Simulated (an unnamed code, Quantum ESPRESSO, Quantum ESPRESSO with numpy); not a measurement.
# CdBr2: band edges in two programs, part 3 of 4

How far can the band-edge numbers of CdBr2 be trusted? Compute them twice, with different programs.

Quantum ESPRESSO 7.5 and the unnamed code; DFT LDA, scalar-relativistic, plane waves, GBRV ultrasoft pseudopotentials (the session's first sound run).

So far, gap on the ground-state mesh (eV): step 2 (ground state, Quantum ESPRESSO) 2.55.

The database entry behind the starting cell has ideal inner coordinates that were not refined, so it need not match the best structure at ambient conditions.

## 6. Deformation potentials, Quantum ESPRESSO

Levels of different cells share no zero. Differences between bands need none; single edges are taken against the potential at the nuclei.

Numbers from this step:

```yaml
modulus_for_uniform_scaling_voigt: 25.8 GPa
conduction_volume_potential: -2.183 eV, from the electrostatic potential at the nuclei
valence_volume_potential: -1.855 eV, from the electrostatic potential at the nuclei
longitudinal_constants: 55.8, 55.8, 26.4 GPa, along x, y and z of the run's Cartesian frame, ions relaxed
effective_acoustic_potentials: 2.25, 2.35 eV, electrons and holes, as the scattering model takes them: the volume part, with a shear part where a uniaxial potential or b and d were obtained; below cubic symmetry the r.m.s. over the strain directions that were run, each counted once
bulk_modulus: 21.7 GPa
volume_deformation_potential_of_the_gap: -0.329 eV, dE_gap/dlnV
pressure_coefficient_of_the_gap: -57.8 meV/GPa
```

Central differences at +-0.01; hydro per unit volume strain; mean over a degenerate set; potential at the nuclei: smooth potential under a Gaussian of 0.2 Å, mean over atoms; neither reference gives absolute potentials. Deformation, by row:

```tsv
strain	band	point	kx (Å⁻¹)	ky (Å⁻¹)	kz (Å⁻¹)	dE/d(strain), from the electrostatic potential at the nuclei (eV)	the same from the deepest semicore band (eV)	lowest branch less the mean (eV)	highest branch less the mean (eV)
hydro	conduction	Γ	0	0	0	-2.183	-	-	-
hydro	conduction	F	-0.802	-0.463	0.344	0.722	-	-	-
hydro	valence	Γ-S_0 0.51	0.28	-0.485	0	-1.855	-	-	-
xx	conduction	Γ	0	0	0	-3.186	-	-	-
xx	conduction	F	-0.802	-0.463	0.344	1.473	-	-	-
xx	conduction	F	0	0.926	0.344	-1.358	-	-	-
xx	valence	Γ-S_0 0.51	0.28	-0.485	0	-1.535	-	-	-
xx	valence	Γ-S_0 0.51	-0.56	0	0	-0.719	-	-	-
zz	conduction	Γ	0	0	0	-0.052	-	-	-
zz	conduction	F	-0.802	-0.463	0.344	1.246	-	-	-
zz	valence	Γ-S_0 0.51	0.28	-0.485	0	-3.055	-	-	-
```

One per cent more volume, by uniform scaling, moves the gap of 2.55 eV by -3 meV.

## 7. Zone-centre phonons and dielectric response, Quantum ESPRESSO

Polar scattering is set by the two dielectric constants and the longitudinal optical modes, which linear response at the zone centre gives.

This step: DFT LDA, scalar-relativistic, plane waves, GBRV ultrasoft pseudopotentials (Quantum ESPRESSO 7.5).

Input file ph.in:

```
phonons
&INPUTPH
  prefix = 'x'
  outdir = './tmp'
  fildyn = 'g.dyn'
  tr2_ph = 1.0d-16
  epsil  = .true.
/
0.000000000 0.000000000 0.000000000
```

Input file scf.in:

```
&CONTROL
  calculation = 'scf'
  prefix      = 'x'
  outdir      = './tmp'
  pseudo_dir  = './pseudo'
  tprnfor     = .true.
  tstress     = .true.
/
&SYSTEM
  ibrav       = 0
  nat         = 3
  ntyp        = 2
  ecutwfc     = 40.0
  ecutrho     = 240.0
  occupations = 'fixed'
  nbnd        = 15
/
&ELECTRONS
  conv_thr         = 1.0d-12
  mixing_beta      = 0.7
  electron_maxstep = 100
/
ATOMIC_SPECIES
 Cd    112.4140  Cd.upf
 Br     79.9040  Br.upf
CELL_PARAMETERS angstrom
     1.958595541    1.130795663    6.094765805
    -1.958595541    1.130795663    6.094765805
     0.000000000   -2.261591325    6.094765805
ATOMIC_POSITIONS crystal
 Cd     0.000000000   0.000000000   0.000000000
 Br     0.248740654   0.248740654   0.248740654
 Br     0.751259346   0.751259346   0.751259346
K_POINTS automatic
 6 6 6 0 0 0
```

Command:

```sh
$ OMP_NUM_THREADS=1 mpirun -n 4 ph.x -nk 4 -in ph.in > ph.out
```

What it wrote:

```text
[banner, memory and clock lines left out]
Program PHONON v.7.5

     ./tmp/x.save/

     IMPORTANT: XC functional enforced from input :
     Exchange-correlation= PZ
                           (   1   1   0   0   0   0   0)
     Any further DFT definition will be discarded
     Please, verify this is what you really want

     G-vector sticks info

     Check: negative core charge=   -0.000001

     negative rho (up, down):  2.118E-02 0.000E+00
     Reading collected, re-writing distributed wavefunctions in ./tmp/

     Number and degeneracy of irreps per q-point
       N         xq(1)         xq(2)         xq(3)   N irreps
       1   0.000000000   0.000000000   0.000000000       6
        1   2   1   1   2   2

     Calculation of q =    0.0000000   0.0000000   0.0000000

     phonons

     bravais-lattice index     =            0
     lattice parameter (alat)  =      12.2848  a.u.
     unit-cell volume          =     546.5549 (a.u.)^3
     number of atoms/cell      =            3
     number of atomic types    =            2
     kinetic-energy cut-off    =      40.0000  Ry
     charge density cut-off    =     240.0000  Ry
     convergence threshold     =      1.0E-16
     beta                      =       0.7000
     number of iterations used =            4
     Exchange-correlation= PZ
                           (   1   1   0   0   0   0   0)

     celldm(1)=   12.28481  celldm(2)=    0.00000  celldm(3)=    0.00000
     celldm(4)=    0.00000  celldm(5)=    0.00000  celldm(6)=    0.00000

     crystal axes: (cart. coord. in units of alat)
               a(1) = (  0.3013  0.1739  0.9375 )
               a(2) = ( -0.3013  0.1739  0.9375 )
               a(3) = (  0.0000 -0.3479  0.9375 )

     reciprocal axes: (cart. coord. in units 2 pi/alat)
               b(1) = (  1.6596  0.9582  0.3555 )
               b(2) = ( -1.6596  0.9582  0.3555 )
               b(3) = ( -0.0000 -1.9163  0.3555 )

     Atoms inside the unit cell:

     Cartesian axes

     site n.  atom      mass           positions (alat units)
        1  Cd    112.4140   tau(    1) = (    0.00000    0.00000    0.00000  )
        2  Br     79.9040   tau(    2) = (    0.00000    0.00000    0.69961  )
        3  Br     79.9040   tau(    3) = (   -0.00000    0.00000    2.11299  )

     Computing dynamical matrix for
                    q = (   0.0000000   0.0000000   0.0000000 )

     13 Sym.Ops. (with q -> -q+G )

     G cutoff =  917.4632  (  34299 G-vectors)     FFT grid: ( 64, 64, 64)
     G cutoff =  611.6421  (  18635 G-vectors)  smooth grid: ( 50, 50, 50)
     number of k points=    32
                       cart. coord. in units 2pi/alat
        k(    1) = (   0.0000000   0.0000000   0.0000000), wk =   0.0092593
        k(    2) = (   0.0000000  -0.3193839   0.0592571), wk =   0.0555556
        k(    3) = (   0.0000000  -0.6387679   0.1185141), wk =   0.0555556
        k(    4) = (  -0.0000000   0.9581518  -0.1777712), wk =   0.0277778
        k(    5) = (  -0.2765946  -0.1596920   0.1185141), wk =   0.0555556
        k(    6) = (  -0.2765946  -0.4790759   0.1777712), wk =   0.1111111
        k(    7) = (  -0.2765946   1.1178438  -0.1185141), wk =   0.1111111
        k(    8) = (  -0.2765946   0.7984598  -0.0592571), wk =   0.1111111
        k(    9) = (  -0.2765946   0.4790759  -0.0000000), wk =   0.0555556
        k(   10) = (  -0.5531892  -0.3193839   0.2370283), wk =   0.0555556
        k(   11) = (  -0.5531892   1.2775357  -0.0592571), wk =   0.1111111
        k(   12) = (  -0.5531892   0.9581518  -0.0000000), wk =   0.0555556
        k(   13) = (   0.8297838   0.4790759  -0.3555424), wk =   0.0277778
        k(   14) = (  -0.0000000  -0.0000000   0.1777712), wk =   0.0185185
        k(   15) = (  -0.0000000  -0.3193839   0.2370283), wk =   0.0555556
        k(   16) = (  -0.0000000   1.2775357  -0.0592571), wk =   0.0555556
[...]
k(   25) = (   1.1063784  -0.0000000  -0.1777712), wk =   0.0555556
        k(   26) = (   0.8297838   0.4790759  -0.1777712), wk =   0.0555556
        k(   27) = (  -0.0000000  -0.0000000   0.3555424), wk =   0.0185185
        k(   28) = (  -0.0000000   1.5969197   0.0592571), wk =   0.0555556
        k(   29) = (  -0.0000000   1.2775357   0.1185141), wk =   0.0555556
        k(   30) = (   1.3829730   0.7984598  -0.2370283), wk =   0.0555556
        k(   31) = (   1.3829730   0.4790759  -0.1777712), wk =   0.0555556
        k(   32) = (   0.0000000   0.0000000  -0.5333136), wk =   0.0092593

     PseudoPot. # 1 for Cd read from file:
     ./pseudo/Cd.upf
     Pseudo is Ultrasoft + core correction, Zval = 12.0
     Using radial grid of  889 points,  6 beta functions with:
                l(1) =   0
                l(2) =   0
                l(3) =   1
                l(4) =   1
                l(5) =   2
                l(6) =   2
     Q(r) pseudized with  6 coefficients,  rinner =    1.000   1.000   1.000
                                                       1.000   1.000

     PseudoPot. # 2 for Br read from file:
     ./pseudo/Br.upf
     Pseudo is Ultrasoft + core correction, Zval =  7.0
     Using radial grid of  879 points,  6 beta functions with:
                l(1) =   0
                l(2) =   0
                l(3) =   1
                l(4) =   1
                l(5) =   2
                l(6) =   2
     Q(r) pseudized with  8 coefficients,  rinner =    1.100   1.100   1.100
                                                       1.100   1.100

     Mode symmetry, D_3d (-3m)  point group:

     Electric field:
     Dielectric constant
     Born effective charges as d Force / d E

     Atomic displacements:
     There are    6 irreducible representations

     Representation     1      1 modes -  To be done

     Representation     2      2 modes -  To be done

     Representation     3      1 modes -  To be done

     Representation     4      1 modes -  To be done

     Representation     5      2 modes -  To be done

     Representation     6      2 modes -  To be done

     Alpha used in Ewald sum =   2.3000

     negative rho (up, down):  2.118E-02 0.000E+00

     Electric Fields Calculation

      thresh= 1.000E-02 alpha_mix =  0.700 |ddv_scf|^2 =  4.396E-07

      thresh= 6.630E-05 alpha_mix =  0.700 |ddv_scf|^2 =  3.047E-07

      thresh= 5.520E-05 alpha_mix =  0.700 |ddv_scf|^2 =  1.110E-09

      thresh= 3.332E-06 alpha_mix =  0.700 |ddv_scf|^2 =  1.158E-11

      thresh= 3.403E-07 alpha_mix =  0.700 |ddv_scf|^2 =  8.296E-13

      thresh= 9.108E-08 alpha_mix =  0.700 |ddv_scf|^2 =  4.742E-14

      thresh= 2.178E-08 alpha_mix =  0.700 |ddv_scf|^2 =  3.149E-15

      thresh= 5.611E-09 alpha_mix =  0.700 |ddv_scf|^2 =  1.432E-17

     End of electric fields calculation

          Dielectric constant in cartesian axis

          (       4.746004513      -0.000000000      -0.000000000 )
          (       0.000000000       4.746004514      -0.000000000 )
          (      -0.000000000      -0.000000000       4.046451811 )

          Effective charges (d Force / dE) in cartesian axis without acoustic sum rule applied (asr)

           atom    1  Cd    Mean Z*:        2.37291
      Ex  (        2.73057       -0.00000        0.00000 )
      Ey  (        0.00000        2.73057        0.00000 )
      Ez  (       -0.00000        0.00000        1.65759 )
           atom    2  Br    Mean Z*:       -1.18920
      Ex  (       -1.37204        0.00000        0.00000 )
      Ey  (       -0.00000       -1.37204        0.00000 )
      Ez  (        0.00000        0.00000       -0.82351 )
           atom    3  Br    Mean Z*:       -1.18920
      Ex  (       -1.37204       -0.00000        0.00000 )
      Ey  (       -0.00000       -1.37204        0.00000 )
      Ez  (       -0.00000        0.00000       -0.82351 )

          Effective charges Sum: Mean:       -0.00549
             -0.01351       -0.00000       -0.00000
             -0.00000       -0.01351        0.00000
              0.00000        0.00000        0.01056

          Effective charges (d Force / dE) in cartesian axis with asr applied:
           atom    1  Cd    Mean Z*:        2.37474
      E*x (        2.73507       -0.00000        0.00000 )
      E*y (        0.00000        2.73507        0.00000 )
      E*z (       -0.00000        0.00000        1.65407 )
           atom    2  Br    Mean Z*:       -1.18737
      E*x (       -1.36754        0.00000        0.00000 )
      E*y (       -0.00000       -1.36754       -0.00000 )
      E*z (        0.00000       -0.00000       -0.82704 )
           atom    3  Br    Mean Z*:       -1.18737
      E*x (       -1.36754       -0.00000       -0.00000 )
      E*y (       -0.00000       -1.36754       -0.00000 )
      E*z (       -0.00000       -0.00000       -0.82704 )

     Representation #   1 mode #   1

     Self-consistent Calculation

      thresh= 1.000E-02 alpha_mix =  0.700 |ddv_scf|^2 =  6.155E-06

      thresh= 2.481E-04 alpha_mix =  0.700 |ddv_scf|^2 =  7.986E-06

      thresh= 2.826E-04 alpha_mix =  0.700 |ddv_scf|^2 =  1.207E-08

      thresh= 1.099E-05 alpha_mix =  0.700 |ddv_scf|^2 =  5.250E-10

      thresh= 2.291E-06 alpha_mix =  0.700 |ddv_scf|^2 =  4.081E-11

      thresh= 6.388E-07 alpha_mix =  0.700 |ddv_scf|^2 =  8.462E-13

      thresh= 9.199E-08 alpha_mix =  0.700 |ddv_scf|^2 =  5.097E-14

      thresh= 2.258E-08 alpha_mix =  0.700 |ddv_scf|^2 =  5.867E-16

[...]
End of self-consistent calculation

     Convergence has been achieved

     Representation #   2 modes #   2   3

     Self-consistent Calculation

[...]
End of self-consistent calculation

     Convergence has been achieved

     Representation #   3 mode #   4

     Self-consistent Calculation

[...]
End of self-consistent calculation

     Convergence has been achieved

     Representation #   4 mode #   5

     Self-consistent Calculation

[...]
End of self-consistent calculation

     Convergence has been achieved

     Representation #   5 modes #   6   7

     Self-consistent Calculation

[...]
thresh= 1.574E-09 alpha_mix =  0.700 |ddv_scf|^2 =  3.082E-18

     End of self-consistent calculation

     Convergence has been achieved

     Representation #   6 modes #   8   9

     Self-consistent Calculation

      thresh= 1.000E-02 alpha_mix =  0.700 |ddv_scf|^2 =  5.728E-07

      thresh= 7.568E-05 alpha_mix =  0.700 |ddv_scf|^2 =  8.804E-08

      thresh= 2.967E-05 alpha_mix =  0.700 |ddv_scf|^2 =  7.115E-11

      thresh= 8.435E-07 alpha_mix =  0.700 |ddv_scf|^2 =  2.944E-12

      thresh= 1.716E-07 alpha_mix =  0.700 |ddv_scf|^2 =  4.720E-14

      thresh= 2.173E-08 alpha_mix =  0.700 |ddv_scf|^2 =  1.607E-16

      thresh= 1.268E-09 alpha_mix =  0.700 |ddv_scf|^2 =  6.278E-18

     End of self-consistent calculation

     Convergence has been achieved

     Number of q in the star =    1
     List of q in the star:
          1   0.000000000   0.000000000   0.000000000

          Dielectric constant in cartesian axis

          (       4.746004513      -0.000000000      -0.000000000 )
          (       0.000000000       4.746004514      -0.000000000 )
          (      -0.000000000      -0.000000000       4.046451811 )

          Effective charges (d Force / dE) in cartesian axis without acoustic sum rule applied (asr)

           atom    1  Cd    Mean Z*:        2.37291
      Ex  (        2.73057       -0.00000        0.00000 )
      Ey  (        0.00000        2.73057        0.00000 )
      Ez  (       -0.00000        0.00000        1.65759 )
           atom    2  Br    Mean Z*:       -1.18920
      Ex  (       -1.37204        0.00000        0.00000 )
      Ey  (       -0.00000       -1.37204        0.00000 )
      Ez  (        0.00000        0.00000       -0.82351 )
           atom    3  Br    Mean Z*:       -1.18920
      Ex  (       -1.37204       -0.00000        0.00000 )
      Ey  (       -0.00000       -1.37204        0.00000 )
      Ez  (       -0.00000        0.00000       -0.82351 )

          Effective charges Sum: Mean:       -0.00549
             -0.01351       -0.00000       -0.00000
             -0.00000       -0.01351        0.00000
              0.00000        0.00000        0.01056

          Effective charges (d Force / dE) in cartesian axis with asr applied:
           atom    1  Cd    Mean Z*:        2.37474
      E*x (        2.73507       -0.00000        0.00000 )
      E*y (        0.00000        2.73507        0.00000 )
      E*z (       -0.00000        0.00000        1.65407 )
           atom    2  Br    Mean Z*:       -1.18737
      E*x (       -1.36754        0.00000        0.00000 )
      E*y (       -0.00000       -1.36754       -0.00000 )
      E*z (        0.00000       -0.00000       -0.82704 )
           atom    3  Br    Mean Z*:       -1.18737
      E*x (       -1.36754       -0.00000       -0.00000 )
      E*y (       -0.00000       -1.36754       -0.00000 )
      E*z (       -0.00000       -0.00000       -0.82704 )

     Diagonalizing the dynamical matrix

     q = (    0.000000000   0.000000000   0.000000000 )

 **************************************************************************
     freq (    1) =      -0.197929 [THz] =      -6.602211 [cm-1]
     freq (    2) =      -0.197929 [THz] =      -6.602211 [cm-1]
     freq (    3) =      -0.197052 [THz] =      -6.572960 [cm-1]
     freq (    4) =       2.456431 [THz] =      81.937725 [cm-1]
     freq (    5) =       2.456431 [THz] =      81.937725 [cm-1]
     freq (    6) =       3.532391 [THz] =     117.827868 [cm-1]
     freq (    7) =       3.532391 [THz] =     117.827868 [cm-1]
     freq (    8) =       4.506729 [THz] =     150.328311 [cm-1]
     freq (    9) =       4.955447 [THz] =     165.295925 [cm-1]
 **************************************************************************

     Mode symmetry, D_3d (-3m)  point group:

     freq (   1-   1) =         -6.6  [cm-1]   --> A_2u L_2'       I
     freq (   2-   3) =         -6.6  [cm-1]   --> E_u  L_3'       I
     freq (   4-   5) =         81.9  [cm-1]   --> E_g  L_3        R
     freq (   6-   7) =        117.8  [cm-1]   --> E_u  L_3'       I
     freq (   8-   8) =        150.3  [cm-1]   --> A_1g L_1        R
     freq (   9-   9) =        165.3  [cm-1]   --> A_2u L_2'       I
```

ε∞:

```
4.75 0.00 0.00
0.00 4.75 0.00
0.00 0.00 4.05
```

Born charge (rows field, columns displacement), before the sum rule (e), principal values of the symmetric part by kind of site:

```tsv
atom	atoms with these values	low	middle	high	mean
Cd1	1	1.66	2.73	2.73	2.37
Br2	2	-1.37	-1.37	-0.82	-1.19
```

In full for Br2:

```
-1.37  0.00  0.00
 0.00 -1.37  0.00
 0.00  0.00 -0.82
```

Normalised displacements of the dynamical-matrix file; no sum rule. Modes at Γ, with each element's share of the kinetic energy (negative means imaginary):

```tsv
mode	frequency (cm⁻¹)	symmetry	Cd %	Br %
1	-6.6	A_2u L_2' I	41	59
2	-6.6	E_u L_3' I	41	59
3	-6.6	E_u L_3' I	41	59
4	81.9	E_g L_3 R	0	100
5	81.9	E_g L_3 R	0	100
6	117.8	E_u L_3' I	59	41
7	117.8	E_u L_3' I	59	41
8	150.3	A_1g L_1 R	0	100
9	165.3	A_2u L_2' I	59	41
```

Displacements in mode 4 (81.9 cm⁻¹), the largest set to 1:
```
Cd1  0.00  0.00  0.00
Br2  1.00  0.00  0.00
Br3 -1.00  0.00  0.00
```

Displacements in mode 9 (165.3 cm⁻¹), the largest set to 1:
```
Cd1  0.00  0.00 -1.00
Br2  0.00  0.00  0.70
Br3  0.00  0.00  0.70
```

The principal values of the ε∞ are 4.05, 4.75 and 4.75. Mean Born charge (rows field, columns displacement), before the sum rule: Cd1 2.37, Br2 -1.19 e.

## 8. Modes, infrared intensities and the static constant, Quantum ESPRESSO

The dynamical matrix is diagonalised with the sum rule, and the modes' dipoles give the ionic part of the static constant.

Input file dynmat.in:

```
&INPUT
  fildyn = 'g.dyn'
  asr    = 'simple'
  fileig = 'dynmat.eig'
  lperm  = .true.
/
```

Command:

```sh
$ dynmat.x -in dynmat.in > dynmat.out
```

What it wrote:

```text
[banner, memory and clock lines left out]
Program DYNMAT v.7.5

     Reading Dynamical Matrix from file g.dyn
     ...Force constants read
     ...epsilon and Z* read
     A direction for q was not specified:TO-LO splitting will be absent

     Polarizability (A^3 units)
     multiply by 0.460630 for Clausius-Mossotti correction
        24.143243    0.000000   -0.000000
        -0.000000   24.143243   -0.000000
        -0.000000   -0.000000   19.634580

     IR activities are in (D/A)^2/amu units

# mode   [cm-1]    [THz]      IR
    1     -0.00   -0.0000    0.0000
    2     -0.00   -0.0000    0.0000
    3      0.00    0.0000    0.0000
    4     82.11    2.4616    0.0000
    5     82.11    2.4616    0.0000
    6    118.04    3.5387    2.6152
    7    118.04    3.5387    2.6152
    8    150.41    4.5093    0.0000
    9    165.45    4.9600    0.9565

Electronic dielectric permittivity tensor (relative, adimensional)
         4.746005    0.000000   -0.000000
        -0.000000    4.746005   -0.000000
        -0.000000   -0.000000    4.046452

 ... with zone-center polar mode contributions
         9.688770   -0.000000    0.000000
        -0.000000    9.688770   -0.000000
         0.000000   -0.000000    4.966622

0     0.000000  -0.000000   )
 (  0.000000   0.000000    -0.000000   0.000000     0.707107  -0.000000   )
 ( -0.000000   0.000000    -0.000000   0.000000    -0.707107   0.000000   )
     freq (    9) =       4.960039 [THz] =     165.449077 [cm-1]
 (  0.000000   0.000000    -0.000000   0.000000    -0.708947   0.000000   )
 (  0.000000   0.000000    -0.000000   0.000000     0.498696   0.000000   )
 ( -0.000000   0.000000     0.000000   0.000000     0.498696   0.000000   )
 **************************************************************************
```

Unit eigenvectors of the mass-weighted matrix after the sum rule; no LO-TO term. Modes at Γ, with each element's share of the kinetic energy:

```tsv
mode	frequency (cm⁻¹)	symmetry	Cd %	Br %
1	0.0	A_2u L_2' I	41	59
2	0.0	E_u L_3' I	41	59
3	0.0	E_u L_3' I	41	59
4	82.1	E_g L_3 R	0	100
5	82.1	E_g L_3 R	0	100
6	118.0	E_u L_3' I	59	41
7	118.0	E_u L_3' I	59	41
8	150.4	A_1g L_1 R	0	100
9	165.4	A_2u L_2' I	59	41
```

Each mode apart, no LO-TO term. Infrared lines, with heights relative to the strongest:

```tsv
position (cm⁻¹)	lines merged	label	IR intensity, relative
82	2	E_g L_3 R	0.0
118	2	E_u L_3' I	100
150	1	A_1g L_1 R	0.0
165	1	A_2u L_2' I	18
```

ε₀ (ions relaxed, fixed cell):

```
9.69 0.00 0.00
0.00 9.69 0.00
0.00 0.00 4.97
```

The highest mode in this list at Γ, 165.4 cm⁻¹, has its largest share on Cd (59 % of the kinetic energy). The strongest infrared line lies at 118 cm⁻¹ (E_u L_3' I), followed by 165 (A_2u L_2' I).

[end of part 3 of 4]

[Launcher and loader lines and one remark on files are left out of these logs.]

[Logs are printed without paths, hosts, clocks, repeated set-up lines and the standing remarks that a program may print on its own settings, such as how far it seeks lower states.]

[Hosts, paths, dates, database ids (printed as entryN), source tags and the programs' standing remarks are cut or masked in the printed files.]
